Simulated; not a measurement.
## Where Si_Li puts its levels in the gap of LiF (Fm-3m)

Wanted: the transition levels of a substitutional impurity in LiF (Fm-3m), from a cell of 54 host atoms with 1 Li taken out and 1 Si put in.

Main program and level: unnamed code; place-levels on PBEsol runs: charge-transition levels and formation energies with image-charge correction and potential alignment at the atomic sites; PAW set soft_1.

### Step 1. Set-up

The cell holds 54 atoms: 26 Li, 27 F and 1 Si. Its edges and angles: a = 8.499 Å, b = 8.499 Å, c = 8.499 Å, α = 60.0°, β = 60.0°, γ = 60.0°. It derives from LiF (space group Fm-3m). Nearest the centre at fractional (0.667, 0.667, 0.333): Si51 at 0.00 Å, F28 at 2.00 Å, F34 at 2.00 Å, F32 at 2.00 Å, F44 at 2.00 Å, F46 at 2.00 Å, F50 at 2.00 Å, Li13 at 2.83 Å.

The host's dielectric constants go in as inputs: 2.09 for the electrons alone, 9.46 with the ions, from a response run on this crystal (DFPT, PBEsol) at that run's own cell.

The cell's shortest repeat is 8.5 Å.

### Step 2. Charge states

Levels follow from differences of total energies between charge states, each relaxed by itself.

Random displacements of about 0.05 Å break the site symmetry at the start, so that the relaxation can reach a distorted minimum if there is one. Forces are taken at one point at (¼, ¼, ¼). The cell holds 1 electron more than the neutral one, with a uniform background that keeps it neutral on the whole.

The sampling was tested on the host first: at the k-points planned (1x1x1 shifted 0.25 0.25 0.25) its energy lies 0.006 eV an atom from the dense-mesh value, under the bound of 0.02 eV set for this test; that bounds the host's error, not the defect's.

One of the inputs; charge, spin and start change from state to state.

The input, qm1.relax/input.yaml:

```yaml
crystal:
  lattice:
    - [0.0, 6.00988155, 6.00988155]
    - [6.00988155, 0.0, 6.00988155]
    - [6.00988155, 6.00988155, 0.0]
  atoms:
    - { symbol: Li, position: [0.0, 0.0, 0.0] }
    - { symbol: F, position: [0.16666667, 0.16666667, 0.16666667] }
[... 6 atom lines left out ...]
    - { symbol: Li, position: [0.0, 0.33333333, 0.33333333] }
[... 3 atom lines left out ...]
    - { symbol: Li, position: [0.0, 0.66666667, 0.0] }
[... 1 atom line left out ...]
    - { symbol: Li, position: [0.0, 0.66666667, 0.33333333] }
[... 5 atom lines left out ...]
    - { symbol: Li, position: [0.33333333, 0.0, 0.33333333] }
[... 6 atom lines left out ...]
    - { symbol: F, position: [0.5, 0.5, 0.5] }
[... 3 atom lines left out ...]
    - { symbol: F, position: [0.5, 0.83333333, 0.16666667] }
    - { symbol: Li, position: [0.33333333, 0.66666667, 0.33333333] }
    - { symbol: F, position: [0.5, 0.83333333, 0.5] }
    - { symbol: Li, position: [0.33333333, 0.66666667, 0.66666667] }
[... 1 atom line left out ...]
    - { symbol: Li, position: [0.66666667, 0.0, 0.0] }
[... 1 atom line left out ...]
    - { symbol: Li, position: [0.66666667, 0.0, 0.33333333] }
    - { symbol: F, position: [0.83333333, 0.16666667, 0.5] }
[... 3 atom lines left out ...]
    - { symbol: F, position: [0.83333333, 0.5, 0.16666667] }
    - { symbol: Li, position: [0.66666667, 0.33333333, 0.33333333] }
    - { symbol: F, position: [0.83333333, 0.5, 0.5] }
    - { symbol: Li, position: [0.66666667, 0.33333333, 0.66666667] }
[... 1 atom line left out ...]
    - { symbol: Li, position: [0.66666667, 0.66666667, 0.0] }
    - { symbol: F, position: [0.83333333, 0.83333333, 0.16666667] }
    - { symbol: Si, position: [0.66666667, 0.66666667, 0.33333333] }
[... 1 atom line left out ...]
    - { symbol: Li, position: [0.66666667, 0.66666667, 0.66666667] }
    - { symbol: F, position: [0.83333333, 0.83333333, 0.83333333] }
  host:
    repeats: [3, 3, 3]
    atoms:
      - { symbol: Li, position: [0.0, 0.0, 0.0] }
      - { symbol: F, position: [0.5, 0.5, 0.5] }
total_charge: -1
basis:
  ecutwfc: 420
  xc_grid: 2
hamiltonian:
  xc: pbesol
  pseudopotentials: { kind: paw, paw: { folder: soft_1 }, xc_functional: pbe }
kpoints:
  mp_grid: { grid: [1, 1, 1], shift: [0.25, 0.25, 0.25] }
scf:
  occupations: { method: fixed }
  max_iter: 100
output:
  forces: true
  charged_corrections:
    epsilon: 2.09
    static_epsilon: 9.46
    defect_position: [0.666667, 0.666667, 0.333333]
relax:
  f_tol: 0.02
  max_steps: 80
  random_displacement: { amplitude: 0.05, seed: 1623 }
checkpoint:
  write: "../qm1.relax.run"
  compress: false
  write_wavefunctions: true
  write_every: 100000
```

On the command line:

```
$ dft run input.yaml --threads 4 --pin off --max-ram 7536MiB --backend cpu --events-out ev --progress --plain --runs-dir out
```

Defect states can disperse in a cell of this size, so the energy is taken again at a 2×2×2 shifted mesh, on the relaxed structure.

The run of this state that the levels use, under PBEsol:

The input, qm1.point/input.yaml:

```yaml
crystal:
  checkpoint: "../qm1.relax.run"
  host: checkpoint
total_charge: -1
basis:
  ecutwfc: 420
  xc_grid: 2
hamiltonian:
  xc: pbesol
  pseudopotentials: { kind: paw, paw: { folder: soft_1 }, xc_functional: pbe }
kpoints:
  mp_grid: { grid: [2, 2, 2], shift: [0.5, 0.5, 0.5] }
scf:
  occupations: { method: fermi_dirac, width: 0.01 }
  max_iter: 100
output:
  forces: true
  eigenvalues: true
  charged_corrections:
    epsilon: 2.09
    static_epsilon: 9.46
    defect_position: [0.666667, 0.666667, 0.333333]
  eigenstates: { localisation: true }
  populations: true
  band_densities: [{ bands: [v1, v1] }, { bands: [c1, c1] }]
  write_density: true
  write_potential: true
  volumetric_format: npy
checkpoint:
  read: "../qm1.relax.run"
  write: "../qm1.point.run"
  compress: false
  write_wavefunctions: false
  write_every: 100000
```

On the command line:

```
$ dft run input.yaml --threads 4 --pin off --max-ram 7536MiB --backend cpu --events-out ev --progress --plain --runs-dir out
```

Relaxations under PBEsol at one point at (¼, ¼, ¼); times on 4 threads of Intel Xeon Platinum 8375C at 2.90GHz (Ice Lake), shared host:

```
charge  moment (μB)  occupations    outcome  steps  largest displacement against the far atoms (Å)     time
    −1            0        fixed  converged     15                                            0.67     76 s
     0            1        fixed  converged     16                                            0.49  2.4 min
    +1            0        fixed  converged     11                                            0.25     55 s
    +2            1        fixed  converged     11                                            0.28     87 s
```

Single points under PBEsol at a 2×2×2 shifted mesh; times on 4 threads of Intel Xeon Platinum 8375C at 2.90GHz (Ice Lake), shared host:

```
charge  moment (μB)  occupations    outcome  time
    −1            0  fermi-dirac  converged  24 s
     0            1  fermi-dirac  converged  50 s
    +1            0  fermi-dirac  converged  25 s
    +2            1  fermi-dirac  converged  45 s
```

Distances (Å) from Si51 to the nearest atoms after relaxation with PBEsol:

```
charge  moment (μB)      1.      2.      3.       4.       5.       6.
    −1            0  F 2.06  F 2.06  F 2.06  Li 2.51  Li 2.51  Li 2.52
     0            1  F 2.11  F 2.11  F 2.11   F 2.12   F 2.49   F 2.49
    +1            0  F 1.88  F 1.88  F 1.89   F 2.30   F 2.31   F 2.31
    +2            1  F 1.72  F 1.82  F 1.82   F 1.83   F 1.83   F 2.36
```

### Step 3. Levels against the band edges, PBEsol

A charged cell interacts with its images and the background, and its potential has another zero than the host's. place-levels removes the first by a point-charge model, screened by the static dielectric constant since the ions have relaxed around the charge, and the second by comparing potentials at atoms far from the defect.

The host is a run of the defect-free crystal in the same cutoffs, grids and k-points, so that basis and sampling errors cancel in part in the differences. The host is run in a cell of 2 atoms on a matching mesh. Its band edges are searched through the zone by a band path, so the gap is smaller than, or equal to, that on the mesh. Chemical potentials are energies per atom of Li (bcc) and Si (diamond), run with the same functional and cutoff.

The input, levels.point.yaml:

```yaml
host:
  run: host.point.run
states: [qm1.point.run, q0_M1.point.run, qp1.point.run, qp2_M1.point.run]
geometry_from:
  qm1.point.run: qm1.relax.run
  q0_M1.point.run: q0_M1.relax.run
  qp1.point.run: qp1.relax.run
  qp2_M1.point.run: qp2_M1.relax.run
chemical_potentials:
  Li:
    energy: -202.997011
    dataset: <sha256 of the dataset>
  Si:
    energy: -621.49341
    dataset: <sha256 of the dataset>
epsilon: 2.09
static_epsilon: 9.46
vertical:
  - { from: qm1.point.run, to: qm1.point_neutral.run }
  - { from: qp1.point.run, to: qp1.point_neutral.run }
  - { from: qp2_M1.point.run, to: qp2_M1.point_neutral.run }
```

On the command line:

```
$ dft place-levels levels.point.yaml -- --threads 4 --pin off --max-ram 7536MiB
```

The job ended after 0.65 s (4 threads of Intel Xeon Platinum 8375C at 2.90GHz (Ice Lake), shared host).

The runs that follow: effect of the sampling.

What does the calculation give for the gap of the host, level (plus 2/plus 1), level (plus 1/0) and level (0/minus 1)?

Of the charges placed (−1, 0, +1 and +2), the lowest changes at 3.90 eV (+2/+1), 6.74 eV (+1/0) and 7.17 eV (0/−1) above the valence top, in a gap of 9.06 eV. Charges above +2 and below −1 were not placed, so these runs say nothing of levels that involve them. States placed: +2 at 1 μB; +1 at 0 μB; 0 at 1 μB; −1 at 0 μB. Other spin states or structures, where not listed, weren't placed.

| Quantity | Value |
| --- | --- |
| gap of the host | 9.06 eV (PBEsol) |
| level (plus 2/plus 1) | 3.90 eV above the valence top |
| level (plus 1/0) | 6.74 eV above the valence top |
| level (0/minus 1) | 7.17 eV above the valence top |
| lowest of the charges placed, just above the valence top (0.02 eV) | +2 |
| lowest of the charges placed, just below the conduction bottom (0.02 eV) | −1 |
| lowest formation energy at mid-gap of the charges run, elemental references | 5.97 eV |

Corrections reach 1.8 eV, so the cell is small for these charges and their levels are rough. Si is taken at its element; compounds, which aren't counted here, bound the chemical potentials and would shift these formation energies. Going from one point at (¼, ¼, ¼) to a 2×2×2 shifted mesh moves the levels that carry no band-filling term by up to 0.08 eV and formation energies against the elements by up to 0.14 eV. The program doubts the alignment of potentials for at least one state, a sign that the cell is small. What this leaves open: the images are only 8.5 Å apart; PBEsol makes the gap too small and tends to spread out bound carriers; where a gas molecule sets a chemical potential or the host's formation energy, its binding is uncorrected.

[Logs are printed without paths, hosts, clocks, repeated set-up lines and the standing remarks that a program may print on its own settings, such as how far it seeks lower states.]

[Hosts, paths, dates, database ids (printed as entryN), source tags and the programs' standing remarks are cut or masked in the printed files.]

[Where a table of states has a column of steps, it counts the stored structures, which are thinned; the runs took as many ionic steps or more.]

[A defect's name tells the site on which it was built; relaxed atoms can leave that site.]

[For some hosts the program warned that the k-mesh of the response run may be too coarse for force constants and the static dielectric constant; such warnings are not shown here.]
